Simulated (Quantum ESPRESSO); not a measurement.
# Angle-resolved view of monolayer H-MoSe2, part 7 of 11

Aim: the bands that angle-resolved photoemission would see on monolayer H-MoSe2, and the vacuum level.

From the literature, measured:
- Band energy, valence band maximum at K minus that at Gamma: 0.44 eV (micro-ARPES; exfoliated monolayer, graphene cap, graphite support; 110 K; Monolayer on graphite with graphene cap; analyzer energy resolution about 50 meV). “Determination of band offsets, hybridization, and exciton binding in 2D semiconductor heterostructures”, 2017, pmc:5298850.
- Spin–orbit splitting, valence band splitting at K: 180 meV (ARPES (earlier work); monolayer MoSe2; rounded literature value quoted for comparison). Quoted in “Electronic Structure, Surface Doping, and Optical Response in Epitaxial WSe2 Thin Films”, 2016, arxiv:1603.06308.
- Spin–orbit splitting, A-B splitting at K, earlier experiment: 180 meV (angle-resolved photoemission and absorption; quoted from earlier work; literature value quoted for comparison, from another sample; combines photoemission and absorption). Quoted in “Anomalous valley polarization in monolayer MoSe2”, 2015, arxiv:1503.08631.

Quantum ESPRESSO 7.5; DFT, PBE, plane waves, ultrasoft GBRV pseudopotentials, scalar-relativistic (the session's first sound run).

So far. Step 2 (The crystal that the slab is cut from: self-consistent …): At this level the gap is 0.88 eV on the k-mesh of the self-consistent run, which can miss the band edges.

## (8) Bands by layer (continued)

States with weight above 0.08 nearest the zero at K of the zone, within the window kept, -5.7 to 5.6 eV (levels that the program groups as degenerate share a row):

| E (eV) | weight, total | weight, top | weight, middle |
| --- | --- | --- | --- |
| -4.57 | 1.00 | 0.34 | 0.14 |
| -4.01 | 1.00 | 0.30 | 0.23 |
| -3.41 | 1.00 | 0.24 | 0.44 |
| -2.99 | 1.00 | 0.41 | 0.05 |
| -2.17 | 1.00 | 0.28 | 0.32 |
| 0.00 | 1.00 | 0.11 | 0.73 |
| 1.54 | 1.00 | 0.06 | 0.75 |
| 2.55 | 1.00 | 0.28 | 0.40 |
| 3.12 | 1.00 | 0.14 | 0.61 |
| 4.45 | 1.00 | 0.17 | 0.49 |

States with weight above 0.08 nearest the zero at Γ of the zone, within the window kept, -5.7 to 5.6 eV (levels that the program groups as degenerate share a row):

| E (eV) | weight, total | weight, top | weight, middle |
| --- | --- | --- | --- |
| -5.47 | 1.00 | 0.21 | 0.51 |
| -2.11 | 2.00 | 0.23 | 1.31 |
| -1.92 | 1.00 | 0.33 | 0.17 |
| -1.12 | 2.00 | 0.36 | 0.91 |
| -0.34 | 1.00 | 0.21 | 0.39 |
| 2.91 | 2.00 | 0.63 | 0.50 |
| 3.15 | 2.00 | 0.71 | 0.45 |
| 4.30 | 1.00 | 0.20 | 0.03 |
| 4.76 | 1.00 | 0.30 | 0.02 |
| 5.24 | 1.00 | 0.20 | 0.11 |

States with weight above 0.08 nearest the zero at M of the zone, within the window kept, -5.7 to 5.6 eV (levels that the program groups as degenerate share a row):

| E (eV) | weight, total | weight, top | weight, middle |
| --- | --- | --- | --- |
| -4.83 | 1.00 | 0.36 | 0.14 |
| -3.85 | 1.00 | 0.22 | 0.47 |
| -2.76 | 1.00 | 0.22 | 0.37 |
| -1.95 | 1.00 | 0.31 | 0.25 |
| -0.73 | 1.00 | 0.17 | 0.52 |
| -0.62 | 1.00 | 0.34 | 0.16 |
| 1.95 | 1.00 | 0.05 | 0.85 |
| 2.36 | 1.00 | 0.11 | 0.68 |
| 3.56 | 1.00 | 0.22 | 0.39 |
| 4.07 | 1.00 | 0.31 | 0.33 |

## (9) With spin–orbit coupling: self-consistent run

This step: DFT, PBE, plane waves, norm-conserving PseudoDojo pseudopotentials, with spin-orbit coupling (Quantum ESPRESSO 7.5).

Spin–orbit coupling splits and shifts levels of heavy atoms, so the bands are solved again with spinors.

Contents of scf.in:

```
&control
  calculation = 'scf'
  prefix = 'pes'
  outdir = './tmp'
  pseudo_dir = './pp'
  tprnfor = .true.
/
&system
  ibrav = 0
  nat = 3
  ntyp = 2
  ecutwfc = 86.0
  ecutrho = 344.0
  occupations = 'smearing'
  nbnd = 62
  smearing = 'fd'
  degauss = 0.00147
  noncolin = .true.
  lspinorb = .true.
/
&electrons
  conv_thr = 3e-09
  mixing_beta = 0.3
  electron_maxstep = 120
  mixing_mode = 'local-TF'
/
ATOMIC_SPECIES
Se 78.9710 Se.upf
Mo 95.9500 Mo.upf
CELL_PARAMETERS angstrom
 3.287999720 0.000000000 0.000000000
 -1.643999860 2.847489960 0.000000000
 0.000000000 0.000000000 18.224997760
ATOMIC_POSITIONS crystal
Se 0.666666670 0.333333330 0.591757540
Mo 0.333333330 0.666666670 0.500000000
Se 0.666666670 0.333333330 0.408242460
K_POINTS automatic
12 12 1 0 0 0
```

Command:

```console
$ OMP_NUM_THREADS=1 mpirun -n 8 pw.x -nk 8 -in scf.in > scf.out
```

Log:

```text
[banner, memory and clock lines left out]
Program PWSCF v.7.5 starts

          URL

     Message from routine setup:
     using ibrav=0 with symmetry is DISCOURAGED, use correct ibrav instead

     G-vector sticks info

     bravais-lattice index     =            0
     lattice parameter (alat)  =       6.2134  a.u.
     unit-cell volume          =    1151.4844 (a.u.)^3
     number of atoms/cell      =            3
     number of atomic types    =            2
     number of electrons       =        46.00
     number of Kohn-Sham states=           62
     kinetic-energy cutoff     =      86.0000  Ry
     charge density cutoff     =     344.0000  Ry
     scf convergence threshold =      3.0E-09
     mixing beta               =       0.3000
     number of iterations used =            8  local-TF  mixing
     Exchange-correlation= PBE
                           (   1   4   3   4   0   0   0)
     Non magnetic calculation with spin-orbit

     celldm(1)=   6.213419  celldm(2)=   0.000000  celldm(3)=   0.000000
     celldm(4)=   0.000000  celldm(5)=   0.000000  celldm(6)=   0.000000

     crystal axes: (cart. coord. in units of alat)
               a(1) = (   1.000000   0.000000   0.000000 )
               a(2) = (  -0.500000   0.866025   0.000000 )
               a(3) = (   0.000000   0.000000   5.542883 )

     reciprocal axes: (cart. coord. in units 2 pi/alat)
               b(1) = (  1.000000  0.577351 -0.000000 )
               b(2) = (  0.000000  1.154701  0.000000 )
               b(3) = (  0.000000 -0.000000  0.180412 )

     PseudoPot. # 1 for Se read from file:
     ./pp/Se.upf
     Pseudo is Norm-conserving + core correction, Zval = 16.0
     Generated using ONCVPSP code by D. R. Hamann
     Using radial grid of 1214 points, 10 beta functions with:
                l(1) =   0
                l(2) =   0
                l(3) =   1
                l(4) =   1
                l(5) =   1
                l(6) =   1
                l(7) =   2
                l(8) =   2
                l(9) =   2
               l(10) =   2

     PseudoPot. # 2 for Mo read from file:
     ./pp/Mo.upf
     Pseudo is Norm-conserving + core correction, Zval = 14.0
     Generated using ONCVPSP code by D. R. Hamann
     Using radial grid of 1640 points, 10 beta functions with:
                l(1) =   0
                l(2) =   0
                l(3) =   1
                l(4) =   1
                l(5) =   1
                l(6) =   1
                l(7) =   2
                l(8) =   2
                l(9) =   2
               l(10) =   2

     atomic species   valence    mass     pseudopotential
     Se               16.00    78.97100     Se( 1.00)
     Mo               14.00    95.95000     Mo( 1.00)

     12 Sym. Ops. (no inversion) found

   Cartesian axes

     site n.     atom                  positions (alat units)
         1        Se     tau(   1) = (   0.5000000   0.2886750   3.2800428  )
         2        Mo     tau(   2) = (  -0.0000000   0.5773500   2.7714415  )
         3        Se     tau(   3) = (   0.5000000   0.2886750   2.2628402  )

     number of k points=    19  Fermi-Dirac smearing, width (Ry)=  0.0015
                       cart. coord. in units 2pi/alat
        k(    1) = (   0.0000000   0.0000000   0.0000000), wk =   0.0069444
        k(    2) = (   0.0000000   0.0962251   0.0000000), wk =   0.0416667
        k(    3) = (   0.0000000   0.1924502   0.0000000), wk =   0.0416667
        k(    4) = (   0.0000000   0.2886753   0.0000000), wk =   0.0416667
        k(    5) = (   0.0000000   0.3849004   0.0000000), wk =   0.0416667
        k(    6) = (   0.0000000   0.4811254   0.0000000), wk =   0.0416667
        k(    7) = (   0.0000000  -0.5773505   0.0000000), wk =   0.0208333
        k(    8) = (   0.0833333   0.1443376   0.0000000), wk =   0.0416667
        k(    9) = (   0.0833333   0.2405627   0.0000000), wk =   0.0833333
        k(   10) = (   0.0833333   0.3367878   0.0000000), wk =   0.0833333
        k(   11) = (   0.0833333   0.4330129   0.0000000), wk =   0.0833333
        k(   12) = (   0.0833333   0.5292380   0.0000000), wk =   0.0833333
        k(   13) = (   0.1666667   0.2886753   0.0000000), wk =   0.0416667
        k(   14) = (   0.1666667   0.3849004   0.0000000), wk =   0.0833333
        k(   15) = (   0.1666667   0.4811254   0.0000000), wk =   0.0833333
        k(   16) = (   0.1666667   0.5773505   0.0000000), wk =   0.0416667
        k(   17) = (   0.2500000   0.4330129   0.0000000), wk =   0.0416667
        k(   18) = (   0.2500000   0.5292380   0.0000000), wk =   0.0833333
        k(   19) = (   0.3333333   0.5773505   0.0000000), wk =   0.0138889

     Dense  grid:   124223 G-vectors     FFT dimensions: (  40,  40, 216)

     Initial potential from superposition of free atoms

     starting charge      45.9984, renormalised to      46.0000

     negative rho (up, down):  1.342E-05 0.000E+00
     Starting wfcs are   56 randomized atomic wfcs +    6 random wfcs

     per-process dynamical memory:   261.7 Mb

     Self-consistent Calculation

     iteration #  1     ecut=    86.00 Ry     beta= 0.30
     Davidson diagonalization with overlap
     ethr =  1.00E-02,  avg # of iterations =  7.1

     Threshold (ethr) on eigenvalues was too large:
     Diagonalizing with lowered threshold

     Davidson diagonalization with overlap
     ethr =  6.39E-04,  avg # of iterations =  1.9

     total energy              =    -625.57477542 Ry
     estimated scf accuracy    <       0.29867547 Ry

     iteration #  2     ecut=    86.00 Ry     beta= 0.30
     Davidson diagonalization with overlap
     ethr =  6.49E-04,  avg # of iterations =  1.1

     total energy              =    -625.54119759 Ry
     estimated scf accuracy    <       0.11865707 Ry

     iteration #  3     ecut=    86.00 Ry     beta= 0.30
     Davidson diagonalization with overlap
     ethr =  2.58E-04,  avg # of iterations =  3.1

     total energy              =    -625.55180579 Ry
     estimated scf accuracy    <       0.02460433 Ry

     iteration #  4     ecut=    86.00 Ry     beta= 0.30
     Davidson diagonalization with overlap
     ethr =  5.35E-05,  avg # of iterations =  5.0

     total energy              =    -625.54755825 Ry
     estimated scf accuracy    <       0.03017995 Ry

     iteration #  5     ecut=    86.00 Ry     beta= 0.30
     Davidson diagonalization with overlap
     ethr =  5.35E-05,  avg # of iterations =  2.0

     total energy              =    -625.55183781 Ry
     estimated scf accuracy    <       0.00184351 Ry

     iteration #  6     ecut=    86.00 Ry     beta= 0.30
[...]
total energy              =    -625.55173288 Ry
     estimated scf accuracy    <       0.00030504 Ry

     iteration #  8     ecut=    86.00 Ry     beta= 0.30
     Davidson diagonalization with overlap
     ethr =  6.63E-07,  avg # of iterations =  5.2

     negative rho (up, down):  6.771E-06 0.000E+00

     total energy              =    -625.55174602 Ry
     estimated scf accuracy    <       0.00026800 Ry

     iteration #  9     ecut=    86.00 Ry     beta= 0.30
     Davidson diagonalization with overlap
     ethr =  5.83E-07,  avg # of iterations =  2.7

     negative rho (up, down):  6.999E-04 0.000E+00

     total energy              =    -625.55181906 Ry
     estimated scf accuracy    <       0.00005795 Ry

     iteration # 10     ecut=    86.00 Ry     beta= 0.30
     Davidson diagonalization with overlap
     ethr =  1.26E-07,  avg # of iterations =  4.9

     negative rho (up, down):  3.418E-04 0.000E+00

     total energy              =    -625.55182386 Ry
     estimated scf accuracy    <       0.00001628 Ry

     iteration # 11     ecut=    86.00 Ry     beta= 0.30
     Davidson diagonalization with overlap
     ethr =  3.54E-08,  avg # of iterations =  2.3

     negative rho (up, down):  2.723E-05 0.000E+00

     total energy              =    -625.55183441 Ry
     estimated scf accuracy    <       0.00000239 Ry

     iteration # 12     ecut=    86.00 Ry     beta= 0.30
     Davidson diagonalization with overlap
     ethr =  5.18E-09,  avg # of iterations =  6.2

     negative rho (up, down):  1.062E-05 0.000E+00

     total energy              =    -625.55183465 Ry
     estimated scf accuracy    <       0.00000011 Ry

     iteration # 13     ecut=    86.00 Ry     beta= 0.30
     Davidson diagonalization with overlap
     ethr =  2.33E-10,  avg # of iterations =  2.0

     negative rho (up, down):  8.191E-07 0.000E+00

     total energy              =    -625.55183528 Ry
     estimated scf accuracy    <       0.00000005 Ry

     iteration # 14     ecut=    86.00 Ry     beta= 0.30
     Davidson diagonalization with overlap
     ethr =  1.04E-10,  avg # of iterations =  3.4

     negative rho (up, down):  6.856E-06 0.000E+00

     total energy              =    -625.55183530 Ry
     estimated scf accuracy    <       0.00000001 Ry

     iteration # 15     ecut=    86.00 Ry     beta= 0.30
     Davidson diagonalization with overlap
     ethr =  2.57E-11,  avg # of iterations =  2.1

     End of self-consistent calculation

          k = 0.0000 0.0000 0.0000 ( 15443 PWs)   bands (ev):

   -59.7540 -59.7540 -46.9289 -46.9289 -46.9287 -46.9287 -46.8799 -46.8799
   -46.8797 -46.8797 -46.0452 -46.0452 -46.0449 -46.0449 -46.0041 -46.0041
   -46.0032 -46.0032 -45.9822 -45.9822 -45.9813 -45.9813 -35.5137 -35.5137
   -33.0816 -33.0816 -32.9427 -32.9427 -13.2364 -13.2364 -12.2273 -12.2273
    -4.4193  -4.4193  -1.1317  -1.1317  -1.0794  -1.0794  -0.8284  -0.8284
    -0.1869  -0.1869   0.0139   0.0139   0.7225   0.7225   3.8136   3.8136
     4.0742   4.0742   4.0823   4.0823   4.2979   4.2979   5.6698   5.6698
     6.0736   6.0736   6.7017   6.7017   7.4847   7.4847

          k = 0.0000 0.0962 0.0000 ( 15476 PWs)   bands (ev):

   -59.7524 -59.7524 -46.9288 -46.9288 -46.9286 -46.9286 -46.8799 -46.8799
   -46.8796 -46.8796 -46.0450 -46.0450 -46.0447 -46.0447 -46.0041 -46.0041
   -46.0033 -46.0033 -45.9822 -45.9822 -45.9812 -45.9812 -35.5184 -35.5184
   -33.0834 -33.0834 -32.9547 -32.9547 -13.1403 -13.1403 -12.1743 -12.1743
    -4.3010  -4.3010  -1.3551  -1.3551  -1.1632  -1.1632  -0.9556  -0.9556
    -0.2657  -0.2657   0.0639   0.0639   0.6978   0.6978   3.6397   3.6397
     3.7253   3.7253   4.0519   4.0519   4.1336   4.1336   5.8797   5.8797
     6.2097   6.2097   6.9605   6.9605   7.8412   7.8412

          k = 0.0000 0.1925 0.0000 ( 15462 PWs)   bands (ev):

   -59.7480 -59.7480 -46.9285 -46.9285 -46.9284 -46.9284 -46.8799 -46.8799
   -46.8795 -46.8795 -46.0445 -46.0445 -46.0444 -46.0444 -46.0041 -46.0041
[...]
6.5945   6.5945   7.4108   7.4108   8.7083   8.7083

          k = 0.0000 0.2887 0.0000 ( 15508 PWs)   bands (ev):

[...]
7.1903   7.1903   7.9667   7.9667   9.1177   9.1177

          k = 0.0000 0.3849 0.0000 ( 15524 PWs)   bands (ev):

[...]
7.8936   7.8936   8.2850   8.2850   8.6882   8.6882

          k = 0.0000 0.4811 0.0000 ( 15548 PWs)   bands (ev):

[...]
8.1951   8.1951   8.3254   8.3254   9.0605   9.0605

          k = 0.0000-0.5774 0.0000 ( 15554 PWs)   bands (ev):

[...]
8.4260   8.4260   8.5106   8.5106   9.1846   9.1846

          k = 0.0833 0.1443 0.0000 ( 15485 PWs)   bands (ev):

[...]
6.4698   6.4710   7.2921   7.2928   8.5068   8.5104

          k = 0.0833 0.2406 0.0000 ( 15471 PWs)   bands (ev):

[...]
6.9647   6.9660   7.7907   7.7909   9.2670   9.2760

          k = 0.0833 0.3368 0.0000 ( 15527 PWs)   bands (ev):

[...]
7.6380   7.6383   8.4372   8.4388   8.9791   8.9970

          k = 0.0833 0.4330 0.0000 ( 15514 PWs)   bands (ev):

[...]
8.1621   8.1770   8.3399   8.3412   9.2263   9.2338

          k = 0.0833 0.5292 0.0000 ( 15504 PWs)   bands (ev):

[...]
8.7188   8.7371   8.8614   8.8715   9.3917   9.3927

          k = 0.1667 0.2887 0.0000 ( 15481 PWs)   bands (ev):

[...]
7.5483   7.5487   8.3877   8.3897   9.3810   9.4125

          k = 0.1667 0.3849 0.0000 ( 15517 PWs)   bands (ev):

[...]
8.2651   8.2662   8.5926   8.6305   9.1537   9.1581

          k = 0.1667 0.4811 0.0000 ( 15517 PWs)   bands (ev):

[...]
8.8978   8.9018   8.9797   8.9804   9.8991   9.9445

          k = 0.1667 0.5774 0.0000 ( 15534 PWs)   bands (ev):

[...]
9.3905   9.4032   9.5085   9.5155   9.8227   9.8417

          k = 0.2500 0.4330 0.0000 ( 15517 PWs)   bands (ev):

[...]
8.6873   8.7319   8.9780   8.9796   9.5058   9.5520

          k = 0.2500 0.5292 0.0000 ( 15502 PWs)   bands (ev):

[...]
3.7022   3.7191   3.8405   3.9793   5.3112   5.3799   7.3571   7.3989
     8.5727   8.6445   9.6065   9.6194  10.0825  10.1018

          k = 0.3333 0.5774 0.0000 ( 15471 PWs)   bands (ev):

   -59.7271 -59.7271 -46.9277 -46.9269 -46.9268 -46.9266 -46.8802 -46.8797
   -46.8796 -46.8784 -46.0430 -46.0423 -46.0422 -46.0420 -46.0054 -46.0043
   -46.0037 -46.0031 -45.9817 -45.9813 -45.9804 -45.9795 -35.6051 -35.5872
   -33.1618 -33.1249 -33.1086 -33.0962 -11.1810 -11.1359 -11.0844 -11.0816
    -4.1107  -3.9876  -3.6131  -3.4496  -3.0235  -2.9381  -2.3875  -2.3449
    -2.0355  -1.8417  -1.1328  -1.1063   0.9517   1.1358   2.5660   2.5876
     3.5910   3.6055   4.0834   4.2282   5.4480   5.5244   7.6045   7.7003
     7.8620   7.8814   9.9820  10.0059  10.7554  10.7927

     the Fermi energy is     2.1244 ev

!    total energy              =    -625.55183524 Ry
     estimated scf accuracy    <          1.3E-09 Ry
     smearing contrib. (-TS)   =      -0.00000000 Ry
     internal energy E=F+TS    =    -625.55183524 Ry

     The total energy is F=E-TS. E is the sum of the following terms:
     one-electron contribution =   -2634.10894746 Ry
     hartree contribution      =    1313.25414788 Ry
     xc contribution           =    -117.51069130 Ry
     ewald contribution        =     812.81365565 Ry

     convergence has been achieved in  15 iterations

     Forces acting on atoms (cartesian axes, Ry/au):

     atom    1 type  1   force =     0.00000000   -0.00000000    0.00642391
     atom    2 type  2   force =     0.00000000    0.00000000    0.00000000
     atom    3 type  1   force =    -0.00000000    0.00000000   -0.00642391

     Total force =     0.009085     Total SCF correction =     0.000079

     XML data file, charge density, pseudopotentials, collected wavefunctions

                                        0.00s GPU  (     226 calls)
```

Elapsed: 3.7 min, on 8 MPI ranks of Arm Neoverse V1, shared host; 29 min of CPU time.

This step gave:

```yaml
free_energy: -8511.0663 eV
fermi_energy: 2.124 eV
gap_on_the_k_mesh: 1.430 eV
```

## (10) With spin–orbit coupling: planar potential

pp.x writes the bare plus Hartree potential and average.x takes its planar mean, whose flat part in the vacuum is the vacuum level.

Contents of pp.in:

```
&inputpp
  prefix = 'pes'
  outdir = './tmp'
  filplot = 'v.dat'
  plot_num = 11
/
```

Contents of average.in:

```
1
v.dat
1.0
400
3
3.779
```

Command:

```console
$ OMP_NUM_THREADS=1 pp.x -in pp.in > pp.out
$ OMP_NUM_THREADS=1 average.x < average.in > average.out
```

Log:

```text
[banner, memory and clock lines left out]
Program POST-PROC v.7.5 starts

          URL

     ./tmp/pes.save/

     IMPORTANT: XC functional enforced from input :
     Exchange-correlation= PBE
                           (   1   4   3   4   0   0   0)
     Any further DFT definition will be discarded
     Please, verify this is what you really want

     G-vector sticks info

     Calling punch_plot, plot_num =  11
     Writing data to file  v.dat
     Message from routine chdens:
     namelist plot not found or invalid, exiting
```

Elapsed: 1.8 s, on 1 MPI rank.

This step gave:

| Item | Value |
| --- | --- |
| ionisation potential, upper face | 5.210 eV |
| upper vacuum level less the lowest empty level (Kohn–Sham affinity) | 3.780 eV |
| ionisation potential, lower face | 5.210 eV |

From the valence-band maximum. The planar mean, electrostatic potential by z:

z (Å), planar mean, electrostatic potential (eV) and a bar from the least value:
```
      0.0        5.2 ##############################
      0.5        5.2 ##############################
      1.0        5.2 ##############################
      1.5        5.2 ##############################
      2.0        5.2 ##############################
      2.5        5.2 ##############################
      3.0        5.2 ##############################
      3.5        5.2 ##############################
      4.0        5.2 ##############################
      4.5        5.2 ##############################
      5.0        5.2 ##############################
      5.5        5.0 ##############################
      6.0        4.5 #############################
      6.5        1.9 ###########################
      7.0       -6.8 ###################
      7.5      -13.2 #############
      8.0       -6.7 ###################
      8.5       -8.3 ##################
      9.0      -28.1 
      9.5      -16.8 ##########
     10.0       -5.0 #####################
     10.5      -10.9 ###############
     11.0      -11.3 ###############
     11.5       -1.2 ########################
     12.0        3.8 #############################
     12.5        4.9 ##############################
     13.0        5.1 ##############################
     13.5        5.2 ##############################
     14.0        5.2 ##############################
     14.5        5.2 ##############################
     15.0        5.2 ##############################
     15.5        5.2 ##############################
     16.0        5.2 ##############################
     16.5        5.2 ##############################
     17.0        5.2 ##############################
     17.5        5.2 ##############################
     18.0        5.2 ##############################
```

(Part 7 of 11 ends here.)

[Logs are printed without paths, hosts, clocks, repeated set-up lines and the standing remarks that a program may print on its own settings, such as how far it seeks lower states.]

[Hosts, paths, dates, database ids (printed as entryN), source tags and the programs' standing remarks are cut or masked in the printed files.]

[Maps of the electrostatic potential energy from the unnamed code leave out the sawtooth potential of an applied field or a dipole correction, so their vacuum need not be flat; work functions include it.]
